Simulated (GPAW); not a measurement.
# Core-hole calculation of the B K edge in YB2 (P6/mmm)

Aim: the near-edge shape at the B K edge of YB2 (P6/mmm), and what the core hole does to it.

Program: GPAW 26.7.0. Level of theory: X-ray absorption from dipole matrix elements to empty bands, plane-wave PAW LDA. Results are calculated unless marked as measured.

## Step 1: Starting point

Symmetry: P6/mmm, No. 191, hexagonal system. Conventional cell: a = 3.304 Å, b = 3.304 Å, c = 3.846 Å, α = 90.00°, β = 90.00°, γ = 120.00°. Nearest to Y lie 12 B at 2.71 Å. Nearest to B lie 3 B at 1.91 Å and 6 Y at 2.71 Å. Farther neighbours are not listed.

## Step 2: The field without a hole

The ground state comes first: it tells whether the system has a gap, which decides how the excited electron is treated.

The input, scf.py:

```python
import numpy as np
from ase import Atoms
from ase.parallel import parprint, paropen
from gpaw import GPAW, PW, FermiDirac, Mixer, MixerDif, setup_paths
from gpaw.test import gen
setup_paths.insert(0, '.')
gen('B', name='nch1s', xcname='LDA', corehole=(1, 0, 0), write_xml=True)
from gpaw.mpi import world
world.barrier()

atoms = Atoms('YB2',
    cell=[[3.3042, 0, 0],
     [-1.6521, 2.86152114, 0],
     [0, 0, 3.8465]],
    scaled_positions=[[0, 0, 0],
     [0.66666667, 0.33333333, 0.5],
     [0.33333333, 0.66666667, 0.5]],
    pbc=True)
atoms.calc = calc = GPAW(legacy_gpaw=True, mode=PW(430), xc='LDA', setups={1: 'nch1s'},
    kpts={'size': (9, 9, 7), 'gamma': True}, occupations=FermiDirac(0.05),
    charge=0, mixer=Mixer(0.1, 5, 50), maxiter=150,
    convergence={'density': 0.0001}, txt='scf.txt')
energy = atoms.get_potential_energy() + calc.get_reference_energy()
ef = calc.get_fermi_level()
out = dict(energy=energy, fermi=ef, forces=atoms.get_forces().tolist())
parprint(f'all-electron energy {energy:.4f} eV, Fermi level {ef:.4f} eV')
ev = np.array([[calc.get_eigenvalues(k, s) for k in range(len(calc.get_ibz_k_points()))] for s in range(calc.get_number_of_spins())])
out['homo'], out['lumo'], out['counts'] = ev[ev < ef].max(), ev[ev > ef].min(), sorted(set((ev < ef).sum((0, 2)).tolist()))
out['filled'] = (ev[:, 0] < ef).sum(1).tolist()
import json
with paropen('out.json', 'w') as f:
    json.dump(out, f)
```

The run is started by

```
$ OMP_NUM_THREADS=1 mpirun -n 4 gpaw python scf.py
```

Numbers of over 12 decimals in the logs are rounded to 6 here.

The log of the run:

```text
Input parameters:
  convergence: {density: 0.0001}
  kpts: {gamma: True,
         size: (9, 9, 7)}
  maxiter: 150
  mixer: {backend: pulay,
          beta: 0.1,
          method: separate,
          nmaxold: 5,
          weight: 50}
  mode: {ecut: 430.0,
         name: pw}
  occupations: {fixmagmom: False,
                name: fermi-dirac,
                width: 0.05}
  setups: {1: nch1s}

Initialize ...

[... PAW data sets ...]

Reference energy: -93313.114994  # eV

Spin-paired calculation

[... convergence settings ...]
Symmetries present (total): 12
  [... symmetry matrices ...]

567 k-points: 9 x 9 x 7 Monkhorst-Pack grid
48 k-points in the irreducible part of the Brillouin zone
       k-points in crystal coordinates                weights
   0:     0.00000000    0.00000000    0.00000000          1/567
   1:     0.00000000    0.00000000    0.14285714          2/567
   2:     0.00000000    0.00000000    0.28571429          2/567
   3:     0.00000000    0.00000000    0.42857143          2/567
   4:     0.11111111    0.00000000    0.00000000          6/567
   5:     0.11111111    0.00000000    0.14285714         12/567
   6:     0.11111111    0.00000000    0.28571429         12/567
   7:     0.11111111    0.00000000    0.42857143         12/567
   8:     0.22222222   -0.11111111    0.00000000          6/567
   9:     0.22222222   -0.11111111    0.14285714         12/567
          ...
  47:     0.44444444    0.44444444    0.42857143         12/567

Wave functions: Plane wave expansion
  Cutoff energy: 430.000 eV
  Number of coefficients (min, max): 718, 757
  Pulay-stress correction: 0.000000 eV/Ang^3 (de/decut=0.000000)
  Using FFTW library
  Wavefunction extrapolation:
    Improved wavefunction reuse through dual PAW basis

Occupation numbers: Fermi-Dirac:
  width: 0.0500  # eV

Eigensolver
   Davidson(niter=2)

Densities:
  Coarse grid: 16*16*20 grid
  Fine grid: 32*32*40 grid
  Total Charge: 0.000000

Density mixing:
  Method: separate
  Backend: pulay
  Linear mixing parameter: 0.1
  old densities: 5
  Width of damping distribution: 1.1
  Damping of long wavelength oscillations: 50

[... Hamiltonian set-up ...]
Number of atoms: 3
Number of atomic orbitals: 21
Number of bands in calculation: 15
Number of valence electrons: 17
Bands to converge: occupied

... initialized

Initializing position-dependent things.

Density initialized from atomic densities
Creating initial wave functions:
  15 bands from LCAO basis set

         B  B

       Y

Atomic positions and initial magnetic moments

Positions:
   0 Y      0.000000    0.000000    0.000000    ( 0.0000,  0.0000,  0.0000)
   1 B      1.652100    0.953840    1.923250    ( 0.0000,  0.0000,  0.0000)
   2 B     -0.000000    1.907681    1.923250    ( 0.0000,  0.0000,  0.0000)

Unit cell:
           periodic     x           y           z      points  spacing
  1. axis:    yes    3.304200    0.000000    0.000000    16     0.1788
  2. axis:    yes   -1.652100    2.861521    0.000000    16     0.1788
  3. axis:    yes    0.000000    0.000000    3.846500    20     0.1923

  Lengths:   3.304200   3.304200   3.846500
  Angles:   90.000000  90.000000 120.000000

Effective grid spacing dv^(1/3) = 0.1922

iter:   1   -23.003343
iter:   2   -22.561623   -1.51  -1.03
iter:   3   -22.026032   -1.01  -1.14
iter:   4   -22.026705   -2.62  -1.62
iter:   5   -22.035629   -2.70  -1.64
iter:   6   -22.032985   -2.95  -2.25
iter:   7   -22.032158c  -3.57  -2.46
iter:   8   -22.031634c  -4.70  -2.77
iter:   9   -22.031633c  -4.77  -3.56
iter:  10   -22.031612c  -5.67  -3.35
iter:  11   -22.031612c  -7.19  -4.43c
iter:  12   -22.031611c  -7.87c -4.46c

Converged after 12 iterations.

Dipole moment: (-0.000000, 0.000000, -0.000000) |e|*Ang

Energy contributions relative to reference atoms: (reference = -93313.114994)

Kinetic:        +13.674730
Potential:      -11.322345
External:        +0.000000
XC:             -24.126726
Entropy (-ST):   -0.008845
Local:           -0.252848
SIC:             +0.000000
--------------------------
Free energy:    -22.036034
Extrapolated:   -22.031611

Showing only first 2 kpts
 Kpt  Band  Eigenvalues  Occupancy
  0     6      8.08229    2.00000
  0     7      8.08229    2.00000
  0     8      8.15053    1.99999
  0     9     14.11353    0.00000

  1     6      8.22238    1.99995
  1     7      8.22239    1.99995
  1     8      9.34403    0.00001
  1     9     13.14319    0.00000

Fermi level: 8.75285

No gap
No difference between direct/indirect transitions

Forces in eV/Ang:
  0 Y    -0.00000    0.00000    0.00000
  1 B    -0.00000    0.00000    0.00000
  2 B     0.00000    0.00000    0.00000
Scalar-relativistic atomic LDA calculation for B (Boron, Z=5)
Core hole in 1s state (1s occupation: 2.0)
300 radial gridpoints.
|------------------------------------------------|
|------------------------------------------------|
[... the atom generator's iteration count ...]

Energy contributions:
-------------------------
Kinetic:      +24.180604
XC:            -3.523894
Potential:    -45.007336
-------------------------
Total:        -24.350626

state      eigenvalue         ekin         rmax
-----------------------------------------------
1s^2.0 :    -6.565858    10.670813        0.212
2s^2.0 :    -0.344821     1.048488        1.518
2p^1.0 :    -0.136481     0.742001        1.561
-----------------------------------------------
(units: Bohr and Hartree)

Generating PAW setup
Kinetic energy of the core from tauc = 21.348427
Cutoffs:
rc(s)=1.200
rc(p)=1.200
rc(d)=1.200
rc(vbar)=1.080
rc(comp)=1.200
rc(nct)=1.200

Kinetic energy of the core states: 21.341627
Charge: 0.0
Core electrons: 2.0
Valence electrons: 3.0
Pseudo-core charge: 0.117059
Shape function alpha=6.944
Pseudo-electron charge 3.110279
state    eigenvalue         norm
--------------------------------
2s(2) :    -0.344821     1.005361
*s    :     0.655179
2p(1) :    -0.136481     0.982498
*p    :     0.863519
*d    :     0.000000
--------------------------------

Diagonalizing with gridspacing h=0.050

state   all-electron     PAW
-------------------------------
2s:      -0.344821    -0.345234
2p:      -0.136481    -0.136840
*d:                    0.041809
*f:                    0.072211
-------------------------------
all-electron energy -93335.1466 eV, Fermi level 8.7528 eV
```

Wall time 4 s (4 MPI ranks of Arm Neoverse V2, shared host); peak memory 0.17 GiB.

The mesh shows no gap, so the system is treated as a metal and the core electron is put at the Fermi level (neutral cell).

## Step 3: Spectrum without a core hole, B atom 2

Without a hole the spectrum is the empty density of states of the right symmetry on the absorber, weighted by matrix elements. It needs only the small cell and serves as the baseline. The data set with a hole of occupation 0 only carries the core orbital.

The absorber has 3 B at 1.91 Å (trigonal planar, site symmetry -6m2).

The input, xas.py:

```python
import numpy as np
from ase import Atoms
from ase.parallel import parprint, paropen
from gpaw import GPAW, PW, FermiDirac, Mixer, MixerDif, setup_paths
from gpaw.test import gen
setup_paths.insert(0, '.')
gen('B', name='nch1s', xcname='LDA', corehole=(1, 0, 0), write_xml=True)
from gpaw.mpi import world
world.barrier()

atoms = Atoms('YB2',
    cell=[[3.3042, 0, 0],
     [-1.6521, 2.86152114, 0],
     [0, 0, 3.8465]],
    scaled_positions=[[0, 0, 0],
     [0.66666667, 0.33333333, 0.5],
     [0.33333333, 0.66666667, 0.5]],
    pbc=True)
atoms.calc = calc = GPAW(legacy_gpaw=True, mode=PW(430), xc='LDA', setups={1: 'nch1s'},
    kpts={'size': (12, 12, 9), 'gamma': True}, occupations=FermiDirac(0.1),
    charge=0, mixer=Mixer(0.1, 5, 50), maxiter=150,
    convergence={'density': 0.0001}, txt='scf.txt')
energy = atoms.get_potential_energy() + calc.get_reference_energy()
ef = calc.get_fermi_level()
out = dict(energy=energy, fermi=ef, forces=atoms.get_forces().tolist())
parprint(f'all-electron energy {energy:.4f} eV, Fermi level {ef:.4f} eV')
ev = np.array([[calc.get_eigenvalues(k, s) for k in range(len(calc.get_ibz_k_points()))] for s in range(calc.get_number_of_spins())])
out['homo'], out['lumo'], out['counts'] = ev[ev < ef].max(), ev[ev > ef].min(), sorted(set((ev < ef).sum((0, 2)).tolist()))
out['filled'] = (ev[:, 0] < ef).sum(1).tolist()

from ase.units import Ha
from gpaw.xas import dipole_matrix_elements
nb = int(calc.get_number_of_electrons() / 2) + 30
top = nb
nscf = calc.fixed_density(kpts={'size': (11, 11, 8), 'gamma': True},
    convergence={'eigenstates': 1.0}, txt='nscf.txt')
nscf.diagonalize_full_hamiltonian(nbands=nb)
cell = atoms.cell.array
ops = [cell.T @ U.T @ np.linalg.inv(cell.T) for U in nscf.wfs.kd.symmetry.op_scc]
E = np.arange(-25, 34, 0.1)
fwhm = np.interp(E, [4, 25], [0.9, 3.5])
Y, X, zero, highest = 0, 0, 1e9, 1e9
for spin in range(nscf.get_number_of_spins()):
    wfs = nscf.wfs
    A = dipole_matrix_elements(wfs.setups[1])
    eps = np.zeros((wfs.kd.nibzkpts, nb))
    d = np.zeros((3, A.shape[1], wfs.kd.nibzkpts, nb), complex)
    for kpt in wfs.kpt_u:
        if kpt.s == spin and 1 in kpt.P_ani:
            eps[kpt.k] = kpt.eps_n * Ha
            d[:, :, kpt.k] = (kpt.weight * wfs.nspins / 2) ** 0.5 * np.inner(A, kpt.P_ani[1])
    world.sum(eps)
    world.sum(d)
    T = np.einsum('amkn,bmkn->abkn', d, d.conj()).real
    T = sum(np.einsum('ai,ijkn,bj->abkn', R, T, R) for R in ops) / len(ops)
    empty = eps > ef
    zero, highest = min(zero, eps[empty].min()), min(highest, eps[:, top - 1].min())
    lines = [(eps, T, empty)] if spin == 0 else lines + [(eps, T, empty)]
for eps, T, empty in lines:
    f = np.einsum('aakn->akn', T).reshape(3, -1)
    x = eps.ravel() - zero
    w = np.interp(x, E, fwhm) / 2.35482
    g = np.exp(-0.5 * ((E[:, None] - x) / w) ** 2) / (w * (2 * np.pi) ** 0.5)
    Y = Y + (f * empty.ravel()) @ g.T
    X = X + (f * ~empty.ravel()) @ g.T
out.update(E=E.round(2).tolist(), xas=Y.tolist(), xes=X.tolist(), zero=zero, valid=highest - zero, nk=len(eps), nb=nb)
for i in range(0, len(E), 10):
    parprint(f'{E[i]:7.2f}', *(f'{v:10.3e}' for v in Y[:, i]))
import json
with paropen('out.json', 'w') as f:
    json.dump(out, f)
```

The run is started by

```
$ OMP_NUM_THREADS=1 mpirun -n 4 gpaw python xas.py
```

The log of the run:

```text
Input parameters:
  convergence: {density: 0.0001}
  kpts: {gamma: True,
         size: (12, 12, 9)}
  maxiter: 150
  mixer: {backend: pulay,
          beta: 0.1,
          method: separate,
          nmaxold: 5,
          weight: 50}
  mode: {ecut: 430.0,
         name: pw}
  occupations: {fixmagmom: False,
                name: fermi-dirac,
                width: 0.1}
  setups: {1: nch1s}

Initialize ...

[...]
*p    :     0.863519
*d    :     0.000000
--------------------------------

Diagonalizing with gridspacing h=0.050

state   all-electron     PAW
-------------------------------
2s:      -0.344821    -0.345234
2p:      -0.136481    -0.136840
*d:                    0.041809
*f:                    0.072211
-------------------------------
all-electron energy -93335.1440 eV, Fermi level 8.7842 eV
[...]
32.00  2.745e-04  2.745e-04  4.385e-04
  33.00  2.729e-04  2.729e-04  4.323e-04
[key lines of the parts left out:]
Converged after 11 iterations.
Dipole moment: (0.000000, -0.000000, -0.000000) |e|*Ang
Free energy:    -22.045019
Fermi level: 8.78424
```

It took 26 s on 4 MPI ranks; peak memory 0.25 GiB.

The B K spectrum, B atom 2, no core hole (energy from the lowest empty level; intensity scaled to a mean of 1 over the first 20 eV; polarised curves are means over the symmetry-equivalent atoms):

| E (eV) | isotropic | ε ⊥ c | ε ∥ c |
| --- | --- | --- | --- |
| -2.0 | 0.00 | 0.00 | 0.00 |
| -1.0 | 0.00 | 0.00 | 0.01 |
| 0.0 | 0.21 | 0.12 | 0.39 |
| 1.0 | 0.19 | 0.10 | 0.38 |
| 2.0 | 0.24 | 0.13 | 0.46 |
| 3.0 | 0.60 | 0.40 | 0.99 |
| 4.0 | 0.52 | 0.52 | 0.50 |
| 5.0 | 0.61 | 0.64 | 0.57 |
| 6.0 | 0.76 | 0.74 | 0.78 |
| 7.0 | 1.14 | 0.95 | 1.53 |
| 8.0 | 1.42 | 0.99 | 2.27 |
| 9.0 | 1.43 | 1.04 | 2.22 |
| 10.0 | 1.44 | 1.46 | 1.40 |
| 11.0 | 1.75 | 1.96 | 1.34 |
| 12.0 | 1.85 | 2.10 | 1.36 |
| 13.0 | 1.58 | 1.89 | 0.94 |
| 14.0 | 1.43 | 1.86 | 0.58 |
| 15.0 | 1.37 | 1.81 | 0.50 |
| 16.0 | 1.20 | 1.54 | 0.54 |
| 17.0 | 0.88 | 1.03 | 0.57 |
| 18.0 | 0.62 | 0.63 | 0.60 |
| 19.0 | 0.50 | 0.43 | 0.64 |
| 20.0 | 0.47 | 0.37 | 0.68 |
| 21.0 | 0.52 | 0.41 | 0.73 |
| 22.0 | 0.64 | 0.52 | 0.86 |
| 23.0 | 0.78 | 0.66 | 1.01 |
| 24.0 | 0.88 | 0.77 | 1.10 |
| 25.0 | 0.88 | 0.79 | 1.06 |
| 26.0 | 0.79 | 0.73 | 0.91 |
| 27.0 | 0.67 | 0.65 | 0.72 |
| 28.0 | 0.61 | 0.63 | 0.58 |
| 29.0 | 0.61 | 0.65 | 0.54 |
| 30.0 | 0.63 | 0.63 | 0.61 |
| 31.0 | 0.61 | 0.56 | 0.71 |
| 32.0 | 0.58 | 0.49 | 0.78 |

Main maxima below 24 eV (height): 0.4 eV (0.28), 3.0 eV (0.60) and 11.7 eV (1.88). A K edge sees empty p states on the absorber.

The same matrix elements for filled bands give the B K emission of B atom 2 (ground-state approximation; energy from the lowest empty level, largest value 1):

| E (eV) | emission |
| --- | --- |
| -24.00 | 0.00 |
| -23.25 | 0.00 |
| -22.50 | 0.00 |
| -21.75 | 0.00 |
| -21.00 | 0.01 |
| -20.25 | 0.00 |
| -19.50 | 0.00 |
| -18.75 | 0.00 |
| -18.00 | 0.00 |
| -17.25 | 0.00 |
| -16.50 | 0.00 |
| -15.75 | 0.00 |
| -15.00 | 0.00 |
| -14.25 | 0.00 |
| -13.50 | 0.00 |
| -12.75 | 0.00 |
| -12.00 | 0.00 |
| -11.25 | 0.00 |
| -10.50 | 0.00 |
| -9.75 | 0.01 |
| -9.00 | 0.02 |
| -8.25 | 0.06 |
| -7.50 | 0.07 |
| -6.75 | 0.06 |
| -6.00 | 0.14 |
| -5.25 | 0.18 |
| -4.50 | 0.21 |
| -3.75 | 0.34 |
| -3.00 | 0.59 |
| -2.25 | 0.84 |
| -1.50 | 0.95 |
| -0.75 | 0.62 |
| 0.00 | 0.19 |
| 0.75 | 0.01 |
| 1.50 | 0.00 |
| 2.25 | 0.00 |
| 3.00 | 0.00 |

Emission maxima: -1.8 eV (1.00).

## Step 4: Supercell without a hole, the energy reference

The photon energy needs a difference of total energies, so the cell and mesh of the coming hole run are first run without a hole.

scf.py: that of step 2 with these lines changed.

```diff
@@ -10,12 +10,33 @@
 
-atoms = Atoms('YB2',
-    cell=[[3.3042, 0, 0],
-     [-1.6521, 2.86152114, 0],
-     [0, 0, 3.8465]],
+atoms = Atoms('Y8B16',
+    cell=[[6.6084, 0, 0],
+     [-3.3042, 5.72304228, 0],
+     [0, 0, 7.693]],
     scaled_positions=[[0, 0, 0],
-     [0.66666667, 0.33333333, 0.5],
-     [0.33333333, 0.66666667, 0.5]],
+     [0, 0, 0.5],
+     [0, 0.5, 0],
+     [0.5, 0, 0],
+     [0, 0.5, 0.5],
+     [0.5, 0, 0.5],
+     [0.5, 0.5, 0],
+     [0.5, 0.5, 0.5],
+     [0.33333333, 0.16666667, 0.25],
+     [0.33333333, 0.16666667, 0.75],
+     [0.33333333, 0.66666667, 0.25],
+     [0.83333333, 0.16666667, 0.25],
+     [0.33333333, 0.66666667, 0.75],
+     [0.83333333, 0.16666667, 0.75],
+     [0.83333333, 0.66666667, 0.25],
+     [0.83333333, 0.66666667, 0.75],
+     [0.16666667, 0.33333333, 0.25],
+     [0.16666667, 0.33333333, 0.75],
+     [0.16666667, 0.83333333, 0.25],
+     [0.66666667, 0.33333333, 0.25],
+     [0.16666667, 0.83333333, 0.75],
+     [0.66666667, 0.33333333, 0.75],
+     [0.66666667, 0.83333333, 0.25],
+     [0.66666667, 0.83333333, 0.75]],
     pbc=True)
-atoms.calc = calc = GPAW(legacy_gpaw=True, mode=PW(430), xc='LDA', setups={1: 'nch1s'},
-    kpts={'size': (9, 9, 7), 'gamma': True}, occupations=FermiDirac(0.05),
+atoms.calc = calc = GPAW(legacy_gpaw=True, mode=PW(430), xc='LDA', setups={8: 'nch1s'},
+    kpts={'size': (5, 5, 3), 'gamma': True}, occupations=FermiDirac(0.1),
     charge=0, mixer=Mixer(0.1, 5, 50), maxiter=150,
```

The run is started by

```
$ OMP_NUM_THREADS=1 mpirun -n 4 gpaw python scf.py
```

The log of the run:

```text
Input parameters:
  convergence: {density: 0.0001}
  kpts: {gamma: True,
         size: (5, 5, 3)}
  maxiter: 150
  mixer: {backend: pulay,
          beta: 0.1,
          method: separate,
          nmaxold: 5,
          weight: 50}
  mode: {ecut: 430.0,
         name: pw}
  occupations: {fixmagmom: False,
                name: fermi-dirac,
                width: 0.1}
  setups: {8: nch1s}

Initialize ...

[...]
2s(2) :    -0.344821     1.005361
*s    :     0.655179
2p(1) :    -0.136481     0.982498
*p    :     0.863519
*d    :     0.000000
--------------------------------

Diagonalizing with gridspacing h=0.050

state   all-electron     PAW
-------------------------------
2s:      -0.344821    -0.345234
2p:      -0.136481    -0.136840
*d:                    0.041809
*f:                    0.072211
-------------------------------
all-electron energy -746681.1673 eV, Fermi level 8.7630 eV
[key lines of the parts left out:]
Converged after 14 iterations.
Dipole moment: (-0.000000, -0.000000, -0.000000) |e|*Ang
Free energy:   -176.382128
Fermi level: 8.76296
```

Wall time 2.2 min (4 MPI ranks); peak memory 0.49 GiB; 8.8 min of CPU time.

Reference energy: -746681.167 eV with the cores included.

(Continued in part 2 of 2.)

[Banner, clock and machine lines of the logs are left out without a mark of their own.]

[Logs are printed without paths, hosts, clocks, repeated set-up lines and the standing remarks that a program may print on its own settings, such as how far it seeks lower states.]

[Hosts, paths, dates, database ids (printed as entryN), source tags and the programs' standing remarks are cut or masked in the printed files.]

[Lists of maxima count a maximum above −3 eV only where it reaches 4 % of the highest in the window and stands out from its surroundings by 2 % of it (1.5 % where it reaches 55 %); shoulders and weaker maxima are passed over, and of the rest the first, up to two pre-edge ones and the few strongest are named.]
